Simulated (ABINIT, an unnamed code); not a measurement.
# Iridium (Fm-3m): phonons and their coupling to the electrons, part 4 of 6

Aim: phonons of metallic Iridium (Fm-3m) and how strongly they couple to the electrons.

ABINIT 10.8.3; DFT PBE, scalar-relativistic, plane waves, PseudoDojo norm-conserving pseudopotentials.

So far. Step 7 (Dispersion): All branches are real along the path. Step 8 (Sums over the zone): At 300 K the heat capacity has reached 96 % of the Dulong-Petit value. The relaxed cell has a = 3.867 Å (conventional setting).

The database entry behind the starting cell differs from later determinations by our own check (0.1 to 0.3 % short, probably kX units), so it need not match the best structure at ambient conditions.

## (10) Electron-phonon sums

The double-delta sum over the Fermi surface is done by tetrahedra, which need no width.

Contents of eph.abi:

```
# electron-phonon driver
optdriver 7
eph_task 1
getwfk_filepath "nscfo_WFK"
getddb_filepath "all_DDB"
getdvdb_filepath "all_DVDB"
ddb_ngqpt 4 4 4
eph_intmeth 2
eph_fsewin 0.15
symdynmat 0
dipdip 0
dipquad 0
quadquad 0
ph_ngqpt 12 12 12
ph_nqshift 1
ph_qshift 0.0 0.0 0.0
ph_intmeth 1
ph_smear 3.0 meV
ph_ndivsm 8
ph_nqpath 3
ph_qpath 
    0.0 0.0 0.0
    0.5 0.0 0.5
    0.625 0.25 0.625
prtphdos 0

# basis, mesh and filling
ecut 30.0
ngkpt 24 24 24
nshiftk 1
shiftk 0.0 0.0 0.0
istwfk *1
occopt 7
tsmear 0.01
nband 15
nstep 100
diemac 1000000.0
prtebands 0
prtgsr 0

# cell and atoms
acell 5.167859915 5.167859915 5.167859915
rprim 
    0.0 0.7071067812 0.7071067812
    0.7071067812 0.0 0.7071067812
    0.7071067812 0.7071067812 0.0
ntypat 1
znucl 77
natom 1
typat 1
xred 
    0.0 0.0 0.0
pp_dirpath "./pseudo"
pseudos "Ir.upf"
```

Started as:

```sh
$ mrgdv merge all_DVDB dfpt_gammao_POT1 dfpt_qo_DS1_POT1 dfpt_qo_DS1_POT2 dfpt_qo_DS2_POT1 dfpt_qo_DS2_POT2 dfpt_qo_DS3_POT1 dfpt_qo_DS4_POT1 dfpt_qo_DS4_POT2 dfpt_qo_DS4_POT3 dfpt_qo_DS5_POT1 dfpt_qo_DS5_POT3 dfpt_qo_DS6_POT1 dfpt_qo_DS7_POT1 dfpt_qo_DS7_POT2
$ OMP_NUM_THREADS=1 mpirun -n 8 abinit eph.abi > eph.log
```

eph.abo, the main output file:

```text
[banners, grids, parts of the stress and lines that vanish by symmetry left out]
- input  file    -> eph.abi
- output file    -> eph.abo
- root for input  files -> ephi
- root for output files -> epho

 Symmetries : space group Fm -3 m (#225); Bravais cF (face-center cubic)
================================================================================
 Values of the parameters that define the memory need of the present run
     intxc =       0    ionmov =       0      iscf =       7    lmnmax =       8
     lnmax =       8     mgfft =      27  mpssoang =       4    mqgrid =    3001
     natom =       1  nloc_mem =       1    nspden =       1   nspinor =       1
    nsppol =       1      nsym =      48    n1xccc =    2501    ntypat =       1
    occopt =       7   xclevel =       2
-    mband =          15        mffmem =           1         mkmem =          52
       mpw =         785          nfft =       19683          nkpt =         413
================================================================================
================================================================================

--------------------------------------------------------------------------------
------------- Echo of variables that govern the present computation ------------
--------------------------------------------------------------------------------
-
- outvars: echo of selected default values
-   iomode0 =  0 , fftalg0 =312 , wfoptalg0 =  0
-
- outvars: echo of global parameters not present in the input file
-  max_nthreads =    1
-
 -outvars: echo values of preprocessed input variables --------
            acell      5.1678599150E+00  5.1678599150E+00  5.1678599150E+00 Bohr
              amu      1.92220000E+02
        ddb_ngqpt        4    4    4
           dipdip           0
          dipquad           0
             ecut      3.00000000E+01 Hartree
       eph_fsewin      1.50000000E-01 Hartree
-          fftalg         312
           istwfk        1    0    0    0    0    0    0    0    0    0
                         0    0    1    0    0    0    0    0    0    0
                         0    0    0    0    0    0    0    0    0    0
                         0    0    0    0    0    0    0    0    0    0
                         0    0    0    0    0    0    0    0    0    0
                       outvar_i_n : Printing only first  50 k-points.
              ixc     -101130
              kpt      0.00000000E+00  0.00000000E+00  0.00000000E+00
                       4.16666667E-02  0.00000000E+00  0.00000000E+00
                       8.33333333E-02  0.00000000E+00  0.00000000E+00
                       1.25000000E-01  0.00000000E+00  0.00000000E+00
                       [...]
                       outvar_i_n : Printing only first  50 k-points.
         kptrlatt       24    0    0      0   24    0      0    0   24
          kptrlen      1.24028638E+02
P           mkmem          52
            natom           1
            nband          15
            ngfft          27      27      27
             nkpt         413
            nstep         100
             nsym          48
           ntypat           1
              occ      2.000000  2.000000  2.000000  2.000000  2.000000  2.000000
                       2.000000  2.000000  1.000000  0.000000  0.000000  0.000000
                       0.000000  0.000000  0.000000
                       2.000000  2.000000  2.000000  2.000000  2.000000  2.000000
                       [...]
                       prtocc : prtvol=0, do not print more k-points.
           occopt           7
        optdriver           7
       ph_intmeth        1
        ph_ndivsm           8
         ph_ngqpt       12   12   12
        ph_nqpath           3
         ph_smear      1.10247967E-04 Hartree
        prtebands           0
           prtgsr           0
         prtphdos           0
         quadquad           0
            rprim      0.0000000000E+00  7.0710678120E-01  7.0710678120E-01
                       7.0710678120E-01  0.0000000000E+00  7.0710678120E-01
                       7.0710678120E-01  7.0710678120E-01  0.0000000000E+00
          spgroup         225
        symdynmat        0
           symrel      1  0  0   0  1  0   0  0  1      -1  0  0   0 -1  0   0  0 -1
                       0 -1  1   0 -1  0   1 -1  0       0  1 -1   0  1  0  -1  1  0
                      -1  0  0  -1  0  1  -1  1  0       1  0  0   1  0 -1   1 -1  0
                       0  1 -1   1  0 -1   0  0 -1       0 -1  1  -1  0  1   0  0  1
                       [...]
            typat      1
              wtk        0.00007    0.00058    0.00058    0.00058    0.00058    0.00058
                         0.00058    0.00058    0.00058    0.00058    0.00058    0.00058
                         0.00029    0.00043    0.00174    0.00174    0.00174    0.00174
                         0.00174    0.00174    0.00174    0.00174    0.00174    0.00174
                       [...]
                       outvars : Printing only first  50 k-points.
            znucl       77.00000

================================================================================

 chkinp: Checking input parameters for consistency.

================================================================================
== DATASET  1 ==================================================================
-   mpi_nproc: 8, omp_nthreads: 1 (-1 if OMP is not activated)

--- !DatasetInfo
iteration_state: {dtset: 1, }
dimensions: {natom: 1, nkpt: 413, mband: 15, nsppol: 1, nspinor: 1, nspden: 1, mpw: 785, }
cutoff_energies: {ecut:  30.0, pawecutdg:  -1.0, }
electrons: {nelect:   1.70000000E+01, charge:   0.00000000E+00, occopt:   7.00000000E+00, tsmear:   1.00000000E-02, }
meta: {optdriver: 7, eph_task: 1, }
...

 mkfilename: getwfk from: nscfo_WFK

 mkfilename: getddb from: all_DDB

 mkfilename: getdvdb from: all_DVDB

- Reading GS states from WFK file: nscfo_WFK
- Reading DDB from file: all_DDB
- Reading DVDB from file: all_DVDB

  ==== Info on the Cryst% object ====
 Real(R)+Recip(G) space primitive vectors, cartesian coordinates (Bohr,Bohr^-1):
 R(1)=  0.0000000  3.6542288  3.6542288  G(1)= -0.1368278  0.1368278  0.1368278
 R(2)=  3.6542288  0.0000000  3.6542288  G(2)=  0.1368278 -0.1368278  0.1368278
 R(3)=  3.6542288  3.6542288  0.0000000  G(3)=  0.1368278  0.1368278 -0.1368278
 Unit cell volume ucvol=  9.7592670E+01 bohr^3
 Angles (23,13,12)=  6.00000000E+01  6.00000000E+01  6.00000000E+01 degrees
 Time-reversal symmetry is present
 Reduced atomic positions [iatom, xred, symbol]:
    1)    0.0000000  0.0000000  0.0000000  Ir

 DDB file with 8 blocks has been read.
- Cannot find dielectric tensor and Born effective charges in DDB file: all_DDB
 Values initialized with zeros.
- Cannot find quadrupole tensor in DDB file: all_DDB
 Values initialized with zeros.
       Homogeneous q point set in the B.Z.
 Grid q points  :       64
  1)   0.00000000E+00  0.00000000E+00  0.00000000E+00
  2)   2.50000000E-01  0.00000000E+00  0.00000000E+00
  3)   5.00000000E-01  0.00000000E+00  0.00000000E+00
  4)  -2.50000000E-01  0.00000000E+00  0.00000000E+00
  5)   0.00000000E+00  2.50000000E-01  0.00000000E+00
  6)   2.50000000E-01  2.50000000E-01  0.00000000E+00
  7)   5.00000000E-01  2.50000000E-01  0.00000000E+00
  8)  -2.50000000E-01  2.50000000E-01  0.00000000E+00
  9)   0.00000000E+00  5.00000000E-01  0.00000000E+00
 10)   2.50000000E-01  5.00000000E-01  0.00000000E+00
 11)   5.00000000E-01  5.00000000E-01  0.00000000E+00
 12)  -2.50000000E-01  5.00000000E-01  0.00000000E+00
 13)   0.00000000E+00 -2.50000000E-01  0.00000000E+00
 14)   2.50000000E-01 -2.50000000E-01  0.00000000E+00
[...]
58)   2.50000000E-01  5.00000000E-01 -2.50000000E-01
 59)   5.00000000E-01  5.00000000E-01 -2.50000000E-01
 60)  -2.50000000E-01  5.00000000E-01 -2.50000000E-01
 61)   0.00000000E+00 -2.50000000E-01 -2.50000000E-01
 62)   2.50000000E-01 -2.50000000E-01 -2.50000000E-01
 63)   5.00000000E-01 -2.50000000E-01 -2.50000000E-01
 64)  -2.50000000E-01 -2.50000000E-01 -2.50000000E-01

 The interatomic forces have been obtained

--- Pseudopotential description ------------------------------------------------
- pspini: atom type   1  psp file is ./pseudo/Ir.upf

   4.70446538E+02                                ecore*ucvol(ha*bohr**3)
--------------------------------------------------------------------------------

 Linear tetrahedron method.
 Mesh step:  10.0 (meV) with npts: 13450
 From emin: -83.0 to emax:  51.5 (eV)
 Number of k-points in the IBZ: 413
 Fermi level:   1.74623711E+01 (eV)
 Total electron DOS at Fermi level in states/eV:   9.35973924E-01
 Total number of electrons at eF:   17.0

- Writing electron DOS to file: epho_EDOS

 ==== Fermi surface info ====
 FS integration done with tetrahedron method
 Total number of k-points in the full mesh: 13824
 For spin: 1
    Number of BZ k-points close to the Fermi surface: 13824 [100.0 %]
    Maximum number of bands crossing the Fermi level: 5
    min band: 6
    Max band: 10

 q-point =    0.000000E+00    0.000000E+00    0.000000E+00
 Mode number    Frequency (Ha)  Linewidth (Ha)  Lambda(q,n)
    1        0.000000E+00    0.000000E+00    0.000000E+00
    2        0.000000E+00    0.000000E+00    0.000000E+00
    3        0.000000E+00    0.000000E+00    0.000000E+00

 q-point =    2.500000E-01    0.000000E+00    0.000000E+00
 Mode number    Frequency (Ha)  Linewidth (Ha)  Lambda(q,n)
    1        3.886345E-04    2.306107E-06    1.908238E-01
    2        3.886345E-04    2.310266E-06    1.911679E-01
    3        7.443593E-04    3.795870E-06    8.562129E-02

 q-point =    5.000000E-01    0.000000E+00    0.000000E+00
 Mode number    Frequency (Ha)  Linewidth (Ha)  Lambda(q,n)
    1        5.184242E-04    3.897627E-06    1.812448E-01
    2        5.184242E-04    3.887722E-06    1.807842E-01
    3        8.817383E-04    4.970411E-06    7.990033E-02

 q-point =    2.500000E-01    2.500000E-01    0.000000E+00
 Mode number    Frequency (Ha)  Linewidth (Ha)  Lambda(q,n)
    1        5.077527E-04    1.811579E-06    8.781902E-02
    2        5.077527E-04    1.816181E-06    8.804209E-02
    3        7.960770E-04    6.971241E-07    1.374788E-02

 q-point =    5.000000E-01    2.500000E-01    0.000000E+00
 Mode number    Frequency (Ha)  Linewidth (Ha)  Lambda(q,n)
    1        6.048518E-04    4.428819E-06    1.512954E-01
    2        6.772417E-04    9.638658E-06    2.626424E-01
[...]
q-point =   -2.500000E-01    2.500000E-01    0.000000E+00
 Mode number    Frequency (Ha)  Linewidth (Ha)  Lambda(q,n)
[...]
3        8.334962E-04    9.853178E-06    1.772576E-01

 q-point =    5.000000E-01    5.000000E-01    0.000000E+00
 Mode number    Frequency (Ha)  Linewidth (Ha)  Lambda(q,n)
    1        6.439501E-04    2.483481E-06    7.485006E-02
    2        6.439501E-04    2.483481E-06    7.485006E-02
    3        8.707335E-04    1.694909E-05    2.793904E-01

 q-point =   -2.500000E-01    5.000000E-01    2.500000E-01
 Mode number    Frequency (Ha)  Linewidth (Ha)  Lambda(q,n)
    1        7.180163E-04    6.649832E-06    1.612047E-01
    2        7.493475E-04    9.435780E-06    2.100134E-01
    3        7.493475E-04    9.343443E-06    2.079583E-01

 lambda=   0.5237

== END DATASET(S) ==============================================================
================================================================================

 -outvars: echo values of variables after computation
            acell      5.1678599150E+00  5.1678599150E+00  5.1678599150E+00 Bohr
           etotal      0.0000000000E+00
            fcart      0.0000000000E+00  0.0000000000E+00  0.0000000000E+00
           strten      0.0000000000E+00  0.0000000000E+00  0.0000000000E+00
================================================================================
```

Read from the output:

* electron-phonon coupling constant: 0.5237
* density of states at the Fermi level: 0.9360 states/eV/cell
* logarithmic mean frequency weighted by the coupling: 203.7 K

Couplings of single modes at the solved wavevectors; frequencies and widths converted from Hartree. Mode couplings:

| q (fractions) | mode | frequency (cm⁻¹) | lambda | linewidth (GHz) |
| --- | --- | --- | --- | --- |
| 0.25 0 0 | 1 | 85.3 | 0.1908 | 15.17 |
| 0.25 0 0 | 2 | 85.3 | 0.1912 | 15.2 |
| 0.25 0 0 | 3 | 163.4 | 0.0856 | 24.98 |
| 0.5 0 0 | 1 | 113.8 | 0.1812 | 25.65 |
| 0.5 0 0 | 2 | 113.8 | 0.1808 | 25.58 |
| 0.5 0 0 | 3 | 193.5 | 0.0799 | 32.7 |
| 0.25 0.25 0 | 1 | 111.4 | 0.0878 | 11.92 |
| 0.25 0.25 0 | 2 | 111.4 | 0.088 | 11.95 |
| 0.25 0.25 0 | 3 | 174.7 | 0.0137 | 4.59 |
| 0.5 0.25 0 | 1 | 132.7 | 0.1513 | 29.14 |
| 0.5 0.25 0 | 2 | 148.6 | 0.2626 | 63.42 |
| 0.5 0.25 0 | 3 | 182.2 | 0.1505 | 54.61 |
| -0.25 0.25 0 | 1 | 123.6 | 0.1327 | 22.15 |
| -0.25 0.25 0 | 2 | 137.7 | 0.4039 | 83.64 |
| -0.25 0.25 0 | 3 | 182.9 | 0.1773 | 64.83 |
| 0.5 0.5 0 | 1 | 141.3 | 0.0749 | 16.34 |
| 0.5 0.5 0 | 2 | 141.3 | 0.0749 | 16.34 |
| 0.5 0.5 0 | 3 | 191.1 | 0.2794 | 111.5 |
| -0.25 0.5 0.25 | 1 | 157.6 | 0.1612 | 43.75 |
| -0.25 0.5 0.25 | 2 | 164.5 | 0.21 | 62.08 |
| -0.25 0.5 0.25 | 3 | 164.5 | 0.208 | 61.48 |

ω_log is not in the output file: it is worked out here from the mode couplings with the weights of the stars. The run also writes an interpolated α²F; it is smeared by 3 meV, which distorts soft spectra, and is not used here.

λ sums to 0.52 on the q mesh, where the acoustic modes at Γ count as zero; the strongest single coupling, 0.40, is that of mode 2 at q = (-0.25 0.25 0) (the Gaussian sums give totals of 0.48 and 0.46).

[end of part 4 of 6]

[Host names and launcher messages were left out of these logs when they were recorded.]

[Logs are printed without paths, hosts, clocks, repeated set-up lines and the standing remarks that a program may print on its own settings, such as how far it seeks lower states.]

[Hosts, paths, dates, database ids (printed as entryN), source tags and the programs' standing remarks are cut or masked in the printed files.]
